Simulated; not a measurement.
## Quasiparticle gap of SnS (puckered monolayer (GeS type))

How far does one-shot GW move the PBE gap of SnS (puckered monolayer (GeS type))?

Calculated with an electronic-structure code; PBE, then G0W0 on it, plane waves, PAW.

**What was measured.**

- Gap 1.95 eV: optical gap from PL peak centre (broad emission); micro-photoluminescence, 543 nm excitation; monolayer (ensemble of liquid phase exfoliated monolayers drop cast on SiO2) on SiO2 (“Anisotropic Third Harmonic Generation in Two-Dimensional Tin Sulfide”, 2024, arxiv:2405.17281).

**1. Starting point**

The cell holds 4 atoms: 2 Sn and 2 S. Its edges and angles: a = 4.371 Å, b = 3.642 Å, c = 32.100 Å, α = 90.0°, β = 90.0°, γ = 90.0°. Vacuum lies along c.

The start is a generated structure, not a measured one. The Coulomb interaction is cut off across the vacuum.

**2. Relaxing the structure**

Gaps follow bond lengths, so the structure is brought to rest first.

This step: DFT, PBE, plane waves, PAW; PAW set soft_1.

The input, input.yaml:

```yaml
crystal:
  lattice:
    - [4.37095386, 0.0, 0.0]
    - [0.0, 3.64246155, 0.0]
    - [0.0, 0.0, 32.1]
  atoms:
    - { symbol: Sn, position: [0.1, 0.0, 0.5378241075] }
    - { symbol: S, position: [0.5, 0.5, 0.5317722503] }
    - { symbol: Sn, position: [0.6, 0.5, 0.4621758925] }
    - { symbol: S, position: [0.0, 0.0, 0.4682277497] }
  periodic: [true, true, false]
kpoints:
  mp_grid: { grid: [6, 6, 1] }
hamiltonian:
  xc: pbe
  pseudopotentials: { kind: paw, paw: { folder: soft_1 } }
scf:
  occupations: { method: fermi_dirac, width: 0.02 }
relax:
  f_tol: 0.01
  max_steps: 100
  cell: {}
```

Run with:

```bash
$ dft run input.yaml --threads 3 --pin off --max-ram 92160MiB --backend cuda --events-out ev --progress --plain --runs-dir out --devices 1 --max-vram 13GiB
```

Numbers of over 12 decimals in the logs are rounded to 6 here.

Log:

```text
GPUs: using 1 of 1 available (devices: 1).
Engine: dft, x86_64-unknown-linux-gnu
Pseudopotentials: kind: paw
Pseudopotential: Sn, paw, valence charge 14, recommended cutoff 420 eV (normal), soft_1/Sn.paw
Pseudopotential: S, paw, valence charge 6, recommended cutoff 420 eV (normal), soft_1/S.paw
Functional definition: PBE
  parameter kappa = 0.804
  parameter beta = 0.066725
  exchange = pbe_x(kappa = kappa, mu = beta*pi^2/3)
  correlation = pbe_c(beta = beta)
device memory: the entry about to start is reckoned to put 2.6 GiB on a device that reports 66.5 GiB free (of which the cap on the GPU budget leaves the run 13.0 GiB)
GPU FFT provider: cuFFT
GPU libraries: cuBLAS 13.8.2, cuFFT 12.4.0, cuSOLVER 12.3.4
Crystal: 4 atoms, lattice volume = 511.065 Å³
Basis set: ecut = 420 eV, 10005 PW (Γ), exchange–correlation on 60×50×432 points (8 copies of the dense FFT grid, shifted against one another)
Bands: 24, of which v1, the nominal top of the filled ones, is band 20 counted from 1 (19 counted from 0)
Symmetry: 4 space group operations
Space group: Pmn21 (ITA 31), of the structure as read, at distance tolerance 8.0e-5 Å
k-points: 16 of 36 (time reversal used)
Non-local potential: Sn, projectors of the file, l = 0: 2, l = 1: 2, l = 2: 2, l = 3: 1
Non-local potential: S, projectors of the file, l = 0: 2, l = 1: 2, l = 2: 1
PAW form: soft (Blöchl's): semilocal exchange-correlation on the pseudo side does not see the compensation charge
PAW one-centre angular grid: Sn, 590 points (default); XC on 64 Gauss nodes
PAW one-centre angular grid: S, 110 points (default); XC on 64 Gauss nodes
Initial density: superposition of atomic densities (neutral atoms: chi_scale 0, normalization atom)
Initial wavefunctions: pseudopotential atomic-orbital guess
GPU buffer pool allocated for 162000 grid points (all kernels)
GPU transforms: local potential and band sums: pruned to the plane-wave sphere, on 30×25×216
Functional: x = pbe(κ = 0.804, μ = 0.219515), c = pbe(β = 0.066725)
SCF iter   1: F=—  HF=-13853.514357 eV  |F-HF|=—  |Δ(HF+E_count)|=         —  Δρ=1.63e-2  dr2=2.20e0  ethr=3.10e-3  ⟨swp⟩=16.8  Hψ=3448  notcnv=0
preconditioner: auto → Resta (q_TF=auto, 1.784 Å⁻¹)  ε∞=1.4  [insulator: Δε(μ)=1.542 eV  Ē_g=16.601 eV  σ=0.020 eV  W_gap=1.00  n_scr=50 (ndim 8)  ℏωp=10.4 eV  f_vac=0.774  D(μ)=0.00/eV (n_scr^D=0)  ε∞_Penn≈1.4  vacuum switching on, ρ_ref=2.0e-2 e/Å³]
SCF iter   2: F=—  HF=-13852.887052 eV  |F-HF|=—  |Δ(HF+E_count)|=   6.27e-1  Δρ=6.45e-3  dr2=1.83e-1  ethr=3.10e-3  ⟨swp⟩=4.0  Hψ=913  notcnv=0
SCF iter   3: F=—  HF=-13852.865257 eV  |F-HF|=—  |Δ(HF+E_count)|=   2.18e-2  Δρ=2.96e-3  dr2=3.36e-2  ethr=4.58e-4  ⟨swp⟩=4.2  Hψ=989  notcnv=0
SCF iter   4: F=—  HF=-13852.865735 eV  |F-HF|=—  |Δ(HF+E_count)|=   4.78e-4  Δρ=7.30e-4  dr2=4.17e-3  ethr=8.40e-5  ⟨swp⟩=4.0  Hψ=925  notcnv=0
SCF iter   5: F=—  HF=-13852.865281 eV  |F-HF|=—  |Δ(HF+E_count)|=   4.55e-4  Δρ=1.45e-4  dr2=7.74e-5  ethr=1.04e-5  ⟨swp⟩=3.3  Hψ=899  notcnv=0
SCF iter   6: F=—  HF=-13852.865512 eV  |F-HF|=—  |Δ(HF+E_count)|=   2.32e-4  Δρ=5.40e-5  dr2=9.36e-6  ethr=1.94e-7  ⟨swp⟩=3.1  Hψ=930  notcnv=0
SCF iter   7: F=—  HF=-13852.865520 eV  |F-HF|=—  |Δ(HF+E_count)|=   7.77e-6  Δρ=9.48e-6  dr2=5.91e-7  ethr=2.34e-8  ⟨swp⟩=3.3  Hψ=838  notcnv=0
SCF iter   8: F=-13852.865520 eV  HF=-13852.865520 eV  |F-HF|=3.38e-9  |Δ(HF+E_count)|=   2.03e-7  Δρ=2.06e-6  dr2=2.42e-8  ethr=2.50e-10  ⟨swp⟩=8.2  Hψ=2177  notcnv=0
SCF 1 converged in 8 iterations: F = -13852.865520 eV  dr2 = 2.42e-8
  greatest PAW one-centre occupation: 0.992 electrons in one spin orbital (limit 2), on the Sn atom at site 2 (counted from 0), in its partial waves of l = 2
relax step   1: F+E_penalty+E_count = -13852.86552038 eV  Δ(F+E_penalty+E_count) = +0.000e0 eV  max|allowed force component| = 4.036e0 eV/Å  Δτ_max = 0.0000 Å  P = +8.504 N/m  Ω = 511.065 Å³  fix = [c, alpha, beta]  reactions: c +0.000 N/m  (8 SCF iters, dr2 threshold 1.00e-7 eV, accepted)
[... from here on, the SCF cycles and remarks between the steps are left out ...]
relax step   2: F+E_penalty+E_count = -13854.16068749 eV  Δ(F+E_penalty+E_count) = -1.295e0 eV  max|allowed force component| = 6.838e-1 eV/Å  Δτ_max = 0.1948 Å  P = +2.810 N/m  Ω = 532.734 Å³  energy of the carried Pulay correction = -5.039e-4 eV  fix = [c, alpha, beta]  reactions: c +0.000 N/m  (7 SCF iters, dr2 threshold 4.00e-7 eV, accepted)
relax step   3: F+E_penalty+E_count = -13854.30993107 eV  Δ(F+E_penalty+E_count) = -1.492e-1 eV  max|allowed force component| = 2.595e-1 eV/Å  Δτ_max = 0.0439 Å  P = +0.782 N/m  Ω = 558.189 Å³  energy of the carried Pulay correction = -1.070e-3 eV  fix = [c, alpha, beta]  reactions: c +0.000 N/m  (6 SCF iters, dr2 threshold 4.00e-7 eV, accepted)
relax step   4: F+E_penalty+E_count = -13854.34535657 eV  Δ(F+E_penalty+E_count) = -3.543e-2 eV  max|allowed force component| = 4.763e-2 eV/Å  Δτ_max = 0.0425 Å  P = -0.003 N/m  Ω = 573.682 Å³  energy of the carried Pulay correction = -1.401e-3 eV  fix = [c, alpha, beta]  reactions: c -0.000 N/m  (6 SCF iters, dr2 threshold 4.00e-7 eV, accepted)
relax step   5: F+E_penalty+E_count = -13854.35202003 eV  Δ(F+E_penalty+E_count) = -6.663e-3 eV  max|allowed force component| = 2.518e-2 eV/Å  Δτ_max = 0.0139 Å  P = +0.041 N/m  Ω = 568.726 Å³  energy of the carried Pulay correction = -1.296e-3 eV  fix = [c, alpha, beta]  reactions: c +0.000 N/m  (6 SCF iters, dr2 threshold 1.42e-7 eV, accepted)
relax step   6: F+E_penalty+E_count = -13854.35329361 eV  Δ(F+E_penalty+E_count) = -1.274e-3 eV  max|allowed force component| = 1.483e-2 eV/Å  Δτ_max = 0.0148 Å  P = +0.122 N/m  Ω = 564.384 Å³  energy of the carried Pulay correction = -1.204e-3 eV  fix = [c, alpha, beta]  reactions: c +0.000 N/m  (6 SCF iters, dr2 threshold 3.96e-8 eV, accepted)
relax step   7: F+E_penalty+E_count = -13854.35422924 eV  Δ(F+E_penalty+E_count) = -9.356e-4 eV  max|allowed force component| = 9.515e-3 eV/Å  Δτ_max = 0.0138 Å  P = -0.059 N/m  Ω = 565.317 Å³  energy of the carried Pulay correction = -1.224e-3 eV  fix = [c, alpha, beta]  reactions: c -0.000 N/m  (6 SCF iters, dr2 threshold 6.13e-8 eV, accepted)
relax step   8: F+E_penalty+E_count = -13854.35420919 eV  Δ(F+E_penalty+E_count) = +2.005e-5 eV  max|allowed force component| = 2.065e-2 eV/Å  Δτ_max = 0.0097 Å  P = +0.055 N/m  Ω = 563.738 Å³  energy of the carried Pulay correction = -1.190e-3 eV  fix = [c, alpha, beta]  (6 SCF iters, dr2 threshold 1.35e-8 eV, rejected (line search))
relax step   9: F+E_penalty+E_count = -13854.35437699 eV  Δ(F+E_penalty+E_count) = -1.478e-4 eV  max|allowed force component| = 2.070e-3 eV/Å  Δτ_max = 0.0009 Å  P = -0.006 N/m  Ω = 564.341 Å³  energy of the carried Pulay correction = -1.203e-3 eV  fix = [c, alpha, beta]  reactions: c -0.000 N/m  (8 SCF iters, accepted)
relax step  10: F+E_penalty+E_count = -13854.35621610 eV  Δ(F+E_penalty+E_count) = -1.839e-3 eV  max|allowed force component| = 1.924e-3 eV/Å  Δτ_max = 0.0000 Å  P = +0.007 N/m  Ω = 564.341 Å³  fix = [c, alpha, beta]  reactions: c -0.000 N/m  stress off target by 3.04e-2 N/m on what of the cell is left free  SCF on the basis re-selected at this cell (its energy is not comparable with the rows above)  (7 SCF iters)
basis re-selected at this cell: Δ(F+E_penalty+E_count) = -1.839e-3 eV, ΔP = +0.013 N/m vs the last step (what re-selecting the basis moved, of the pressure what is left beyond the Pulay correction that the steps carried, after the strain that the cell walked since its last selection, with what the two solves' SCF thresholds leave and, on support functions, any second-order correction that the steps lacked; it is no measure of the basis error at this ecutwfc). The dense FFT grid was sized anew with the basis: this SCF ran on 30×30×216 points, the steps before it on 30×25×216, so part of this shift can come from that change (see relax.cell in the input reference). [rest of the remark cut]
SCF converged after 7 iterations
Free energy (F): -13854.356216 eV
Harris-Foulkes:  -13854.356216 eV  (|F-HF|=4.93e-9)
Internal energy: -13854.356216 eV  (E = F + TS)
E sigma→0 (E₀):  -13854.356216 eV
Fermi energy:    -3.845618 eV
--- Per-component energies (eV) ---
  E_band       = -703.324772
  E_kinetic    = 541.343505
  E_local      = -55084.383651  (includes V_loc(G=0)·N_el)
  E_nonlocal   = 359.196111
  E_hartree    = 27232.796081
  E_xc         = -427.901011
  E_vxc        = -323.110117  (∫ρ·V_xc dr)
  E_paw        = -9953.096828  (= ΣΔE_a)
  E_vpaw       = -661.963697  (= ΣTr[D̂ρ^β])
  E_aug_tail   = 0.000590  (compensation charges beyond the density's cutoff)
  E_ewald      = 23477.688985
  E_smearing   = -0.000000  (= −TS)
  E_closure    = 0.000000  (closes the sum)
  Σ components = -13854.356216   (vs F -13854.356216, Δ=0.00e0)
--- Forces (eV/Å), atoms counted from 1 ---
  atom   1  Sn     0.00039488    -0.00000000    -0.00179487
  atom   2  S     -0.00039506     0.00000000     0.00192438
  atom   3  Sn     0.00039488    -0.00000000     0.00179487
  atom   4  S     -0.00039506     0.00000000    -0.00192438
  max |Σ_I F_I| component: 3.59e-7 eV/Å
--- 2D stress c σ (N/m, compression-positive) ---
       -0.016588      -0.000000      -0.000000
       -0.000000       0.030402       0.000000
       -0.000000       0.000000      -0.000000
  P = ½ c Tr σ = 0.0069 N/m
--- Band table (eV; the first three rows and the last of 16) ---
  k-point 0: bands = [... 16 lower, -7.5985, -6.3414, -6.3229, -4.8023, -2.9245, -1.2383 (-1.2383°), -0.8424, -0.5460]
  k-point 1: bands = [... 16 lower, -7.3658, -6.3222, -5.8136, -4.9502, -2.7045, -1.5023 (-1.5023°), -0.9236, -0.8581]
  k-point 2: bands = [... 16 lower, -6.8550, -6.2534, -5.3144, -5.0771, -2.9158, -2.0623, -1.7567, -1.5890]
  k-point 15: bands = [... 16 lower, -7.8352, -7.8352, -6.0972, -6.0972, -1.0133, -1.0133, -0.1392, -0.1392]
  ° read free of the cell's end (the report's vacuum.weakly_bound_levels)
--- Relaxed structure (9 steps of the walk, 8 accepted, 1 SCFs on fresh bases) ---
  F+E_penalty+E_count = -13854.35621610 eV   max|allowed force component| = 1.924e-3 eV/Å   (the final SCF, on the basis selected at the relaxed cell)
  cell:  # Å, volume = 564.3406 Å³
    - [4.320451, -2.5621846909968902e-17, 0]
    - [-2.135153909164075e-17, 4.069183, 0]
    - [0, 0, 32.1]
  atoms:
    - { symbol: Sn, position: [0.090828, 6.109956099784901e-19, 0.544473] }
    - { symbol: S, position: [0.509172, 0.5, 0.535554] }
    - { symbol: Sn, position: [0.590828, 0.5, 0.455527] }
    - { symbol: S, position: [0.00917227, -6.109956099784885e-19, 0.464446] }
```

Wall time 16 s (1 × NVIDIA H100 80GB HBM3 (shared by 6 runs) with 3 threads of AMD EPYC 7R13 (Zen 3), shared host); peak memory 1.1 GiB.

Relaxation path:

| step | energy less that of the first step (eV) | largest force component (eV/Å) | volume (Å³) |
| --- | --- | --- | --- |
| 1 | 0.0000 | 4.0362 | 511.07 |
| 2 | -1.2952 | 0.6838 | 532.73 |
| 3 | -1.4444 | 0.2595 | 558.19 |
| 4 | -1.4798 | 0.0476 | 573.68 |
| 5 | -1.4865 | 0.0252 | 568.73 |
| 6 | -1.4878 | 0.0148 | 564.38 |
| 7 | -1.4887 | 0.0095 | 565.32 |
| 8 | -1.4887 | 0.0207 | 563.74 |
| 9 | -1.4889 | 0.0021 | 564.34 |
| 10* | -1.4907 | 0.0019 | 564.34 |

Relaxation steps marked * repeat the geometry before them on a plane-wave basis chosen anew for their cell, so energy and pressure can jump there. Relaxation step 8 was tried and not accepted.

Forces are held to the 4 operations that the run works with; a distortion that breaks them can't arise in this run.

| cell as run | before | after | change |
| --- | --- | --- | --- |
| a (Å) | 4.371 | 4.320 | -1.2 % |
| b (Å) | 3.642 | 4.069 | +11.7 % |

The atoms that moved most (Å, along periodic axes as changes of fractional coordinates times the final cell, across vacuum about the mean position):

| atom | dx | dy | dz | length |
| --- | --- | --- | --- | --- |
| Sn3 | -0.040 | 0.000 | -0.213 | 0.217 |
| Sn1 | -0.040 | 0.000 | 0.213 | 0.217 |
| S2 | 0.040 | 0.000 | 0.121 | 0.128 |
| S4 | 0.040 | 0.000 | -0.121 | 0.128 |

The relaxed structure:

```xyz
4
Lattice="4.3205 0.0000 0.0000 0.0000 4.0692 0.0000 0.0000 0.0000 32.1000" Properties=species:S:1:pos:R:3
Sn    0.3924    0.0000   17.4776
S     2.1999    2.0346   17.1913
Sn    2.5526    2.0346   14.6224
S     0.0396    0.0000   14.9087
```

**3. The PBE band structure**

Levels along a band path, at the cheap level, show where the edges lie and whether the meshes to come will hold them.

The cell differs from the one that the last finished run ended in (c 32.100 → 28.900 Å).

The input, input.yaml:

```yaml
crystal:
  lattice:
    - [4.3204508104, 0.0, 0.0]
    - [0.0, 4.0691825587, 0.0]
    - [0.0, 0.0, 28.9]
  atoms:
    - { symbol: Sn, position: [0.0908277347, 0.0, 0.5493974955] }
    - { symbol: S, position: [0.5091722653, 0.5, 0.5394904104] }
    - { symbol: Sn, position: [0.5908277347, 0.5, 0.4506025045] }
    - { symbol: S, position: [0.0091722653, 0.0, 0.4605095896] }
  periodic: [true, true, false]
kpoints:
  mp_grid: { grid: [4, 6, 1] }
  band_path:
    path: [[0, 0, 0], [0.5, 0, 0], [0.5, 0.5, 0], [0, 0.5, 0], [0, 0, 0]]
    npoints: 10
hamiltonian:
  xc: pbe
  pseudopotentials: { kind: paw, paw: { folder: soft_1 } }
scf:
  occupations: { method: fermi_dirac, width: 0.02 }
  n_extra_bands: 5
output:
  eigenvalues: true
  forces: true
  stress: true
  write_density: true
  write_potential: true
  elf: true
  volumetric_format: npy
```

Log:

```text
[...]
GPUs: using 1 of 1 available (devices: 1).
[...]
GPU FFT provider: cuFFT
GPU libraries: cuBLAS 13.8.2, cuFFT 12.4.0, cuSOLVER 12.3.4
Crystal: 4 atoms, lattice volume = 508.082 Å³
Basis set: ecut = 420 eV, 9895 PW (Γ), exchange–correlation on 60×60×400 points (8 copies of the dense FFT grid, shifted against one another)
Bands: 25, of which v1, the nominal top of the filled ones, is band 20 counted from 1 (19 counted from 0)
Symmetry: 4 space group operations
[...]
k-points: 12 of 24 (time reversal used)
[...]
GPU buffer pool allocated for 180000 grid points (all kernels)
[...]
SCF iter   1: F=—  HF=-13855.239277 eV  |F-HF|=—  |Δ(HF+E_count)|=         —  Δρ=1.67e-2  dr2=3.22e0  ethr=3.10e-3  ⟨swp⟩=17.4  Hψ=2589  notcnv=0
[...]
SCF iter   9: F=-13854.363146 eV  HF=-13854.363146 eV  |F-HF|=2.80e-9  |Δ(HF+E_count)|=   9.80e-8  Δρ=1.06e-6  dr2=5.96e-9  ethr=2.50e-10  ⟨swp⟩=26.1  Hψ=3367  notcnv=0
SCF 1 converged in 9 iterations: F = -13854.363146 eV  dr2 = 5.96e-9
[...]
NSCF: frozen V_eff on 41 k-points
SCF converged after 9 iterations
Free energy (F): -13854.363146 eV
[...]
Internal energy: -13854.363146 eV  (E = F + TS)
E sigma→0 (E₀):  -13854.363146 eV
Fermi energy:    -3.871749 eV
[...]
--- Forces (eV/Å), atoms counted from 1 ---
  atom   1  Sn    -0.00638104    -0.00000000    -0.00557285
  atom   2  S      0.00639356     0.00000000     0.00846157
  atom   3  Sn    -0.00638104    -0.00000000     0.00557285
  atom   4  S      0.00639356     0.00000000    -0.00846157
  max |Σ_I F_I| component: 2.50e-5 eV/Å
--- 2D stress c σ (N/m, compression-positive) ---
       -0.076716      -0.000000      -0.000000
       -0.000000       0.011666       0.000000
        0.000000       0.000000       0.000000
  P = ½ c Tr σ = -0.0325 N/m
--- Band table (eV; the first three rows and the last of 12) ---
  k-point 0: bands = [... 16 lower, -7.5986, -6.3421, -6.3236, -4.8028, -2.9235, -1.2378 (-1.2377°), -0.8414 (-0.8420°), -0.5446, ... 1 higher]
  k-point 1: bands = [... 16 lower, -7.3658, -6.3231, -5.8139, -4.9505, -2.7035, -1.5012 (-1.5012°), -0.9226 (-0.9226°), -0.8577, ... 1 higher]
  k-point 2: bands = [... 16 lower, -6.8552, -6.2544, -5.3143, -5.0771, -2.9147, -2.0613, -1.7551, -1.5885, ... 1 higher]
  k-point 11: bands = [... 16 lower, -7.8354, -7.8354, -6.0972, -6.0972, -1.0127, -1.0127, -0.1391, -0.1391, ... 1 higher]
  ° read free of the cell's end (the report's vacuum.weakly_bound_levels)
```

Elapsed: 5.4 s, on 1 × NVIDIA H100 80GB HBM3 (shared by 6 runs) with 3 threads; peak memory 1.1 GiB.

The column dr2 measures how far the density is from self-consistency, as an energy; F and HF (Harris–Foulkes) agree once it is small.

This step gave:

- filled bands: 20
- gap: 1.489 eV
- valence top at: k = (0.400, 0.000, 0.000)
- conduction bottom at: k = (0.000, 0.400, 0.000)
- least direct gap: 1.619 eV
- cell height: 28.90 Å
- thickness between outer atoms: 2.855 Å
- ionisation potential (top face): 4.642 eV
- electron affinity (top face): 3.153 eV

The gap is indirect, with the least direct gap 0.13 eV higher.

The electronic bands at the labelled points (eV, zero at the top of the highest nominally filled band):

| point | band 17 | band 18 | band 19 | band 20 | band 21 | band 22 | band 23 | band 24 |
| --- | --- | --- | --- | --- | --- | --- | --- | --- |
| Γ | -2.96 | -1.70 | -1.68 | -0.16 | 1.72 | 3.40 | 3.80 | 4.10 |
| halfway | -2.37 | -1.59 | -0.58 | -0.55 | 2.23 | 2.37 | 3.41 | 3.48 |
| X | -1.84 | -1.84 | -0.30 | -0.30 | 1.95 | 1.95 | 3.09 | 3.09 |
| halfway | -2.24 | -2.24 | -1.12 | -1.12 | 2.83 | 2.83 | 3.96 | 3.96 |
| S | -3.19 | -3.19 | -1.45 | -1.45 | 3.63 | 3.63 | 4.50 | 4.50 |
| halfway | -2.34 | -2.34 | -1.22 | -1.22 | 2.67 | 2.67 | 3.84 | 3.84 |
| Y | -1.84 | -1.84 | -0.53 | -0.53 | 1.78 | 1.78 | 2.80 | 2.80 |
| halfway | -2.48 | -1.62 | -0.78 | -0.49 | 2.21 | 2.36 | 3.29 | 3.63 |
| Γ | -2.96 | -1.70 | -1.68 | -0.16 | 1.72 | 3.40 | 3.80 | 4.10 |

ELF in the ca plane at fractional y = 0.000, with atoms of Sn and S within 0.2 Å of it. It is the smooth field of the valence electrons, not physical close to the nuclei.

Values, 6 rows by 16 columns, each cell a mean:
```
0.00 0.00 0.00 0.00 0.00 0.01 0.20 0.73 0.58 0.56 0.27 0.47 0.75 0.34 0.02 0.00
0.00 0.00 0.00 0.00 0.00 0.00 0.04 0.36 0.59 0.23 0.15 0.28 0.19 0.03 0.00 0.00
0.00 0.00 0.00 0.00 0.00 0.00 0.01 0.05 0.09 0.03 0.05 0.04 0.01 0.00 0.00 0.00
0.00 0.00 0.00 0.00 0.00 0.00 0.01 0.13 0.22 0.09 0.16 0.23 0.16 0.03 0.00 0.00
0.00 0.00 0.00 0.00 0.00 0.00 0.14 0.68 0.79 0.40 0.18 0.31 0.64 0.28 0.02 0.00
0.00 0.00 0.00 0.00 0.00 0.01 0.33 0.80 0.39 0.60 0.09 0.23 0.79 0.53 0.06 0.00
```
Columns run along c (16.0 Å, from fractional 0.18 to 0.73 of the cell), rows up along a (4.3 Å). Atoms in or near the plane, at fractional coordinates: Sn at (0.55, 0.09), S at (0.46, 0.01).

Electrostatic potential energy in the ca plane at fractional y = 0.000, with atoms of Sn and S within 0.2 Å of it. With pseudopotentials it is smooth inside the atoms' cores, unlike the true potential.

Ten even steps from '0' (-34 eV) to '9' (0 eV), each cell a mean:
```
99999999999999999999600006861002689999999999
99999999999999999999852258987557899999999999
99999999999999999999988899999889999999999999
99999999999999999999999999999999999999999999
99999999999999999999999999999999999999999999
99999999999999999999999999999999999999999999
99999999999999999999999999988778999999999999
99999999999999999999999999874224799999999999
99999999999999999999974478840330589999999999
99999999999999999999710017723992389999999999
99999999999999999999500005722881389999999999
```
Columns run along c (16.0 Å, from fractional 0.18 to 0.73 of the cell; values clipped at the 3rd and 97th percentile), rows up along a (4.3 Å). Atoms in or near the plane, at fractional coordinates: Sn at (0.55, 0.09), S at (0.46, 0.01).

(Part 1 of 2 ends here.)

[Paths, hosts, dates, memory and timing lines, banners, echoed tables and standing remarks are left out of the program output.]

[Logs are printed without paths, hosts, clocks, repeated set-up lines and the standing remarks that a program may print on its own settings, such as how far it seeks lower states.]

[Runs of the session that timed out or met a known fault of the program may be left out.]

[Cells called generated may have been cut or substituted from an entry of the Crystallography Open Database or the Materials Project.]

[Hosts, paths, dates, database ids (printed as entryN), source tags and the programs' standing remarks are cut or masked in the printed files.]
